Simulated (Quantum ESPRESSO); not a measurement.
# SnS2 (Berndtite-2T): band edges, effective masses and transport, part 2 of 4

How do electrons and holes move in SnS2 (Berndtite-2T)? Find the band edges, their curvature and the transport coefficients against doping.

Quantum ESPRESSO 7.5; DFT PBEsol, scalar-relativistic, plane waves, PseudoDojo norm-conserving pseudopotentials.

So far, gap on the ground-state mesh (eV): step 2 (a first look on a coarse mesh) 1.35.

The database entry behind the starting cell differs from later determinations by our own check (c about 0.5 % short), so it need not match the best structure at ambient conditions.

## Step 3: Ground state

The self-consistent density of the unstrained cell, on which its band runs build.

File scf.in:

```
&CONTROL
  calculation = 'scf'
  prefix      = 'x'
  outdir      = './tmp'
  pseudo_dir  = './pseudo'
  tprnfor     = .true.
  tstress     = .true.
/
&SYSTEM
  ibrav       = 0
  nat         = 3
  ntyp        = 2
  ecutwfc     = 72.0
  occupations = 'fixed'
  nbnd        = 15
/
&ELECTRONS
  conv_thr         = 1.0d-12
  mixing_beta      = 0.7
  electron_maxstep = 100
/
ATOMIC_SPECIES
 Sn    118.7100  Sn.upf
 S      32.0600  S.upf
CELL_PARAMETERS angstrom
     3.639000000    0.000000000    0.000000000
    -1.819500000    3.151466000    0.000000000
     0.000000000    0.000000000    5.868000000
ATOMIC_POSITIONS crystal
 Sn     0.000000000   0.000000000   0.000000000
 S      0.333333000   0.666667000   0.250000000
 S      0.666667000   0.333333000   0.750000000
K_POINTS automatic
 9 9 6 0 0 0
```

On the command line:

```console
OMP_NUM_THREADS=1 mpirun -n 8 pw.x -nk 8 -in scf.in > scf.out
```

Output:

```text
[banner, memory and clock lines left out]
Program PWSCF v.7.5

     Message from routine setup:
     using ibrav=0 with symmetry is DISCOURAGED, use correct ibrav instead

     G-vector sticks info

     bravais-lattice index     =            0
     lattice parameter (alat)  =       6.8767  a.u.
     unit-cell volume          =     454.1313 (a.u.)^3
     number of atoms/cell      =            3
     number of atomic types    =            2
     number of electrons       =        26.00
     number of Kohn-Sham states=           15
     kinetic-energy cutoff     =      72.0000  Ry
     charge density cutoff     =     288.0000  Ry
     scf convergence threshold =      1.0E-12
     mixing beta               =       0.7000
     number of iterations used =            8  plain     mixing
     Exchange-correlation= PBESOL
                           (   1   4  10   8   0   0   0)

     celldm(1)=   6.876713  celldm(2)=   0.000000  celldm(3)=   0.000000
     celldm(4)=   0.000000  celldm(5)=   0.000000  celldm(6)=   0.000000

     crystal axes: (cart. coord. in units of alat)
               a(1) = (   1.000000   0.000000   0.000000 )
               a(2) = (  -0.500000   0.866025   0.000000 )
               a(3) = (   0.000000   0.000000   1.612531 )

     reciprocal axes: (cart. coord. in units 2 pi/alat)
               b(1) = (  1.000000  0.577350 -0.000000 )
               b(2) = (  0.000000  1.154701  0.000000 )
               b(3) = (  0.000000 -0.000000  0.620143 )

     PseudoPot. # 1 for Sn read from file:
     ./pseudo/Sn.upf
     Pseudo is Norm-conserving + core correction, Zval = 14.0
     Using radial grid of 1628 points,  6 beta functions with:
                l(1) =   0
                l(2) =   0
                l(3) =   1
                l(4) =   1
                l(5) =   2
                l(6) =   2

     PseudoPot. # 2 for S  read from file:
     ./pseudo/S.upf
     Pseudo is Norm-conserving + core correction, Zval =  6.0
     Using radial grid of 1146 points,  6 beta functions with:
                l(1) =   0
                l(2) =   0
                l(3) =   1
                l(4) =   1
                l(5) =   2
                l(6) =   2

     atomic species   valence    mass     pseudopotential
     Sn               14.00   118.71000     Sn( 1.00)
     S                 6.00    32.06000     S ( 1.00)

     12 Sym. Ops., with inversion, found

   Cartesian axes

     site n.     atom                  positions (alat units)
         1        Sn     tau(   1) = (   0.0000000   0.0000000   0.0000000  )
         2        S      tau(   2) = (  -0.0000005   0.5773505   0.4031327  )
         3        S      tau(   3) = (   0.5000005   0.2886748   1.2093982  )

     number of k points=    62
                       cart. coord. in units 2pi/alat
        k(    1) = (   0.0000000   0.0000000   0.0000000), wk =   0.0041152
        k(    2) = (   0.0000000   0.0000000   0.1033572), wk =   0.0082305
        k(    3) = (   0.0000000   0.0000000   0.2067144), wk =   0.0082305
        k(    4) = (   0.0000000   0.0000000  -0.3100716), wk =   0.0041152
        k(    5) = (   0.0000000   0.1283001   0.0000000), wk =   0.0246914
        k(    6) = (   0.0000000   0.1283001   0.1033572), wk =   0.0246914
        k(    7) = (   0.0000000   0.1283001   0.2067144), wk =   0.0246914
        k(    8) = (   0.0000000   0.1283001  -0.3100716), wk =   0.0246914
        k(    9) = (   0.0000000   0.2566002   0.0000000), wk =   0.0246914
        k(   10) = (   0.0000000   0.2566002   0.1033572), wk =   0.0246914
        k(   11) = (   0.0000000   0.2566002   0.2067144), wk =   0.0246914
        k(   12) = (   0.0000000   0.2566002  -0.3100716), wk =   0.0246914
        k(   13) = (   0.0000000   0.3849002   0.0000000), wk =   0.0246914
        k(   14) = (   0.0000000   0.3849002   0.1033572), wk =   0.0246914
        k(   15) = (   0.0000000   0.3849002   0.2067144), wk =   0.0246914
        k(   16) = (   0.0000000   0.3849002  -0.3100716), wk =   0.0246914
[...]
k(   55) = (   0.0000000   0.5132003  -0.1033572), wk =   0.0246914
        k(   56) = (   0.0000000   0.5132003  -0.2067144), wk =   0.0246914
        k(   57) = (  -0.1111111   0.3207502  -0.1033572), wk =   0.0493827
        k(   58) = (  -0.1111111   0.3207502  -0.2067144), wk =   0.0493827
        k(   59) = (  -0.1111111   0.4490503  -0.1033572), wk =   0.0493827
        k(   60) = (  -0.1111111   0.4490503  -0.2067144), wk =   0.0493827
        k(   61) = (  -0.2222222   0.5132003  -0.1033572), wk =   0.0493827
        k(   62) = (  -0.2222222   0.5132003  -0.2067144), wk =   0.0493827

     Dense  grid:    37493 G-vectors     FFT dimensions: (  40,  40,  60)

     Initial potential from superposition of free atoms

     starting charge      25.9985, renormalised to      26.0000
     Starting wfcs are   17 randomized atomic wfcs

     per-process dynamical memory:    36.5 Mb

     Self-consistent Calculation

     iteration #  1     ecut=    72.00 Ry     beta= 0.70
     Davidson diagonalization with overlap
     ethr =  1.00E-02,  avg # of iterations =  3.8

     Threshold (ethr) on eigenvalues was too large:
     Diagonalizing with lowered threshold

     Davidson diagonalization with overlap
     ethr =  4.97E-04,  avg # of iterations =  1.9

     total energy              =    -201.37065146 Ry
     estimated scf accuracy    <       0.12191630 Ry

     iteration #  2     ecut=    72.00 Ry     beta= 0.70
     Davidson diagonalization with overlap
     ethr =  4.69E-04,  avg # of iterations =  3.0

     total energy              =    -201.39538777 Ry
     estimated scf accuracy    <       0.09812322 Ry

     iteration #  3     ecut=    72.00 Ry     beta= 0.70
     Davidson diagonalization with overlap
     ethr =  3.77E-04,  avg # of iterations =  2.1

     total energy              =    -201.41754435 Ry
     estimated scf accuracy    <       0.00325523 Ry

     iteration #  4     ecut=    72.00 Ry     beta= 0.70
     Davidson diagonalization with overlap
     ethr =  1.25E-05,  avg # of iterations =  3.8

     total energy              =    -201.41829002 Ry
     estimated scf accuracy    <       0.00015551 Ry

     iteration #  5     ecut=    72.00 Ry     beta= 0.70
     Davidson diagonalization with overlap
     ethr =  5.98E-07,  avg # of iterations =  3.1

     total energy              =    -201.41831427 Ry
     estimated scf accuracy    <       0.00000727 Ry

     iteration #  6     ecut=    72.00 Ry     beta= 0.70
     Davidson diagonalization with overlap
     ethr =  2.80E-08,  avg # of iterations =  3.3

[...]
-14.2006 -14.2006 -14.1525 -14.1249 -14.1249  -7.0650  -5.3483   1.7575
     5.2306   5.9965   5.9965   6.4507   6.4507   9.5526  10.3103

          k = 0.0000 0.0000-0.3101 (  4710 PWs)   bands (ev):

   -14.2006 -14.2006 -14.1525 -14.1249 -14.1249  -7.0153  -5.4473   2.1118
     4.7339   5.9794   5.9794   6.4813   6.4813   9.7767  10.3251

          k = 0.0000 0.1283 0.0000 (  4684 PWs)   bands (ev):

   -14.2085 -14.1927 -14.1468 -14.1305 -14.1247  -7.0495  -4.9640   1.0310
     4.9290   5.6016   5.8205   6.5449   6.7300   9.3011  10.8768

          k = 0.0000 0.1283 0.1034 (  4688 PWs)   bands (ev):

   -14.2085 -14.1927 -14.1467 -14.1305 -14.1247  -7.0109  -5.0549   1.2253
     4.9619   5.6658   5.8189   6.3356   6.4567   9.4131  10.9323

          k = 0.0000 0.1283 0.2067 (  4681 PWs)   bands (ev):

   -14.2085 -14.1927 -14.1466 -14.1305 -14.1247  -6.9246  -5.2404   1.6823
     5.0277   5.3317   5.7062   6.0553   6.4167   9.5976  10.9929

          k = 0.0000 0.1283-0.3101 (  4684 PWs)   bands (ev):

   -14.2085 -14.1927 -14.1466 -14.1305 -14.1247  -6.8754  -5.3368   1.9744
     4.7411   5.3187   5.6713   5.9522   6.4763   9.7300  10.9952

          k = 0.0000 0.2566 0.0000 (  4684 PWs)   bands (ev):

   -14.2316 -14.1756 -14.1460 -14.1270 -14.1207  -6.6384  -4.7141   1.0056
     3.4439   4.7363   4.9602   6.5829   6.5982   9.4279  11.2353

          k = 0.0000 0.2566 0.1034 (  4689 PWs)   bands (ev):

   -14.2316 -14.1757 -14.1461 -14.1269 -14.1207  -6.6004  -4.7934   1.0490
     3.7059   4.7350   5.0193   6.2375   6.4735   9.1350  11.4719

          k = 0.0000 0.2566 0.2067 (  4694 PWs)   bands (ev):

   -14.2317 -14.1757 -14.1461 -14.1268 -14.1207  -6.5166  -4.9586   1.2494
     3.9366   4.7781   5.0932   5.6962   6.3546   9.0120  11.7097

          k = 0.0000 0.2566-0.3101 (  4698 PWs)   bands (ev):

   -14.2317 -14.1757 -14.1461 -14.1268 -14.1207  -6.4695  -5.0458   1.4280
     3.7220   5.0996   5.1499   5.3241   6.3519   9.1736  11.7360

          k = 0.0000 0.3849 0.0000 (  4690 PWs)   bands (ev):

   -14.2605 -14.1650 -14.1584 -14.1072 -14.1070  -6.0122  -4.4740   0.4786
     2.6705   3.9453   4.4363   6.2300   6.4992   8.7700  11.3091

          k = 0.0000 0.3849 0.1034 (  4698 PWs)   bands (ev):

   -14.2606 -14.1651 -14.1584 -14.1072 -14.1070  -5.9770  -4.5274   0.3772
     2.8995   4.0936   4.4858   5.9983   6.3905   8.4936  11.4039

          k = 0.0000 0.3849 0.2067 (  4684 PWs)   bands (ev):

   -14.2607 -14.1651 -14.1585 -14.1072 -14.1068  -5.9007  -4.6470   0.3773
     2.8134   4.5673   4.6072   5.7168   6.2300   8.3311  11.6275

          k = 0.0000 0.3849-0.3101 (  4680 PWs)   bands (ev):

   -14.2607 -14.1651 -14.1585 -14.1072 -14.1068  -5.8584  -4.7140   0.4723
     2.5724   4.5959   4.8951   5.6309   6.1796   8.5433  11.5844

          k = 0.0000 0.5132 0.0000 (  4688 PWs)   bands (ev):

[...]
k = 0.0000 0.5132 0.1034 (  4677 PWs)   bands (ev):

[...]
k = 0.0000 0.5132 0.2067 (  4698 PWs)   bands (ev):

[...]
k = 0.0000 0.5132-0.3101 (  4692 PWs)   bands (ev):

[...]
k = 0.1111 0.1925 0.0000 (  4693 PWs)   bands (ev):

[...]
k = 0.1111 0.1925-0.3101 (  4680 PWs)   bands (ev):

[...]
k = 0.1111 0.3208-0.3101 (  4690 PWs)   bands (ev):

[...]
k = 0.1111 0.4491-0.3101 (  4698 PWs)   bands (ev):

[...]
k = 0.1111 0.5774-0.3101 (  4682 PWs)   bands (ev):

[...]
k = 0.2222 0.3849 0.1034 (  4685 PWs)   bands (ev):

[...]
k = 0.2222 0.3849 0.2067 (  4687 PWs)   bands (ev):

[...]
k = 0.2222 0.3849-0.3101 (  4706 PWs)   bands (ev):

[...]
k = 0.2222 0.5132 0.0000 (  4665 PWs)   bands (ev):

[...]
k = 0.2222 0.5132 0.1034 (  4668 PWs)   bands (ev):

[...]
k = 0.2222 0.5132 0.2067 (  4682 PWs)   bands (ev):

[...]
k = 0.2222 0.5132-0.3101 (  4684 PWs)   bands (ev):

[...]
k = 0.3333 0.5774 0.0000 (  4629 PWs)   bands (ev):

[...]
k = 0.3333 0.5774 0.1034 (  4668 PWs)   bands (ev):

[...]
k = 0.3333 0.5774 0.2067 (  4689 PWs)   bands (ev):

[...]
k = 0.3333 0.5774-0.3101 (  4662 PWs)   bands (ev):

[...]
k = 0.0000 0.1283-0.1034 (  4688 PWs)   bands (ev):

[...]
k = 0.0000 0.1283-0.2067 (  4681 PWs)   bands (ev):

[...]
k = 0.0000 0.2566-0.1034 (  4689 PWs)   bands (ev):

[...]
k = 0.0000 0.2566-0.2067 (  4694 PWs)   bands (ev):

[...]
k = 0.0000 0.3849-0.1034 (  4698 PWs)   bands (ev):

[...]
k = 0.0000 0.3849-0.2067 (  4684 PWs)   bands (ev):

[...]
k = 0.0000 0.5132-0.1034 (  4677 PWs)   bands (ev):

   -14.2801 -14.1660 -14.1629 -14.0937 -14.0935  -5.3311  -4.5095  -0.1417
     2.1108   4.0207   4.1818   6.0138   6.3474   8.3062  11.1343

          k = 0.0000 0.5132-0.2067 (  4698 PWs)   bands (ev):

   -14.2803 -14.1661 -14.1629 -14.0935 -14.0935  -5.2726  -4.5610  -0.2188
     1.9076   4.2630   4.4636   6.1508   6.1693   8.2125  11.2169

          k =-0.1111 0.3208-0.1034 (  4691 PWs)   bands (ev):

   -14.2430 -14.1754 -14.1492 -14.1259 -14.1058  -6.2139  -4.6020   0.8519
     2.8664   3.8979   4.8167   5.9866   6.5421   9.4393  11.7418

          k =-0.1111 0.3208-0.2067 (  4681 PWs)   bands (ev):

   -14.2431 -14.1754 -14.1493 -14.1259 -14.1058  -6.1341  -4.7421   0.9191
     2.8984   4.2016   4.7112   5.8864   6.3279   9.4211  11.6986

          k =-0.1111 0.4491-0.1034 (  4690 PWs)   bands (ev):

   -14.2646 -14.1720 -14.1580 -14.1096 -14.0931  -5.5489  -4.4507   0.1045
     2.2931   3.8940   4.0593   5.8745   6.2406   8.8984  11.7726

          k =-0.1111 0.4491-0.2067 (  4695 PWs)   bands (ev):

   -14.2647 -14.1720 -14.1580 -14.1096 -14.0930  -5.4822  -4.5313   0.0738
     2.1569   3.9015   4.3255   5.8322   6.3701   8.9357  11.5804

          k =-0.2222 0.5132-0.1034 (  4668 PWs)   bands (ev):

   -14.2497 -14.1934 -14.1460 -14.1144 -14.0936  -5.0333  -4.4472  -0.3580
     2.4572   3.2642   3.8561   5.3009   5.9424   8.9981  12.5620

          k =-0.2222 0.5132-0.2067 (  4682 PWs)   bands (ev):

   -14.2498 -14.1935 -14.1460 -14.1144 -14.0935  -4.9873  -4.4815  -0.3488
     2.2571   3.0579   3.7572   5.7639   6.3330   9.3380  11.9524

     highest occupied, lowest unoccupied level (ev):     6.7366    8.0214

!    total energy              =    -201.41831709 Ry
     estimated scf accuracy    <          2.0E-15 Ry

     The total energy is the sum of the following terms:
     one-electron contribution =     -83.94602492 Ry
     hartree contribution      =      56.42256270 Ry
     xc contribution           =     -56.32216442 Ry
     ewald contribution        =    -117.57269045 Ry

     convergence has been achieved in  14 iterations

     Forces acting on atoms (cartesian axes, Ry/au):

     atom    1 type  1   force =     0.00000000    0.00000000    0.00000000
     atom    2 type  2   force =     0.00000000    0.00000000    0.00547069
     atom    3 type  2   force =     0.00000000    0.00000000   -0.00547069

     Total force =     0.007737     Total SCF correction =     0.000000

     Computing stress (Cartesian axis) and pressure

          total   stress  (Ry/bohr**3)                   (kbar)     P=       14.46
   0.00009579   0.00000000   0.00000000           14.09        0.00        0.00
   0.00000000   0.00009579   0.00000000            0.00       14.09        0.00
  -0.00000000  -0.00000000   0.00010330           -0.00       -0.00       15.20

     XML data file, charge density, pseudopotentials, collected wavefunctions
```

Wall time 12 s (8 MPI ranks of Arm Neoverse V2, shared host); peak memory 0.09 GiB.

This step gave:

```
free energy                  : -2740.4358 eV
energy per atom              : -913.4786 eV
pressure                     : 1.446 GPa
gap on the ground-state mesh : 1.285 eV
```

Force by atom:

```csv
atom,x (eV/Å),y (eV/Å),z (eV/Å),size
Sn1,0.000,0.000,0.000,0.000
S2,0.000,0.000,0.141,0.141
S3,0.000,0.000,-0.141,0.141
```

At this level the gap is 1.28 eV on the k-mesh of the self-consistent run, which can miss the band edges.

(Continued in part 3 of 4.)

[Launcher and loader lines and one remark on files are left out of these logs.]

[Logs are printed without paths, hosts, clocks, repeated set-up lines and the standing remarks that a program may print on its own settings, such as how far it seeks lower states.]

[Hosts, paths, dates, database ids (printed as entryN), source tags and the programs' standing remarks are cut or masked in the printed files.]
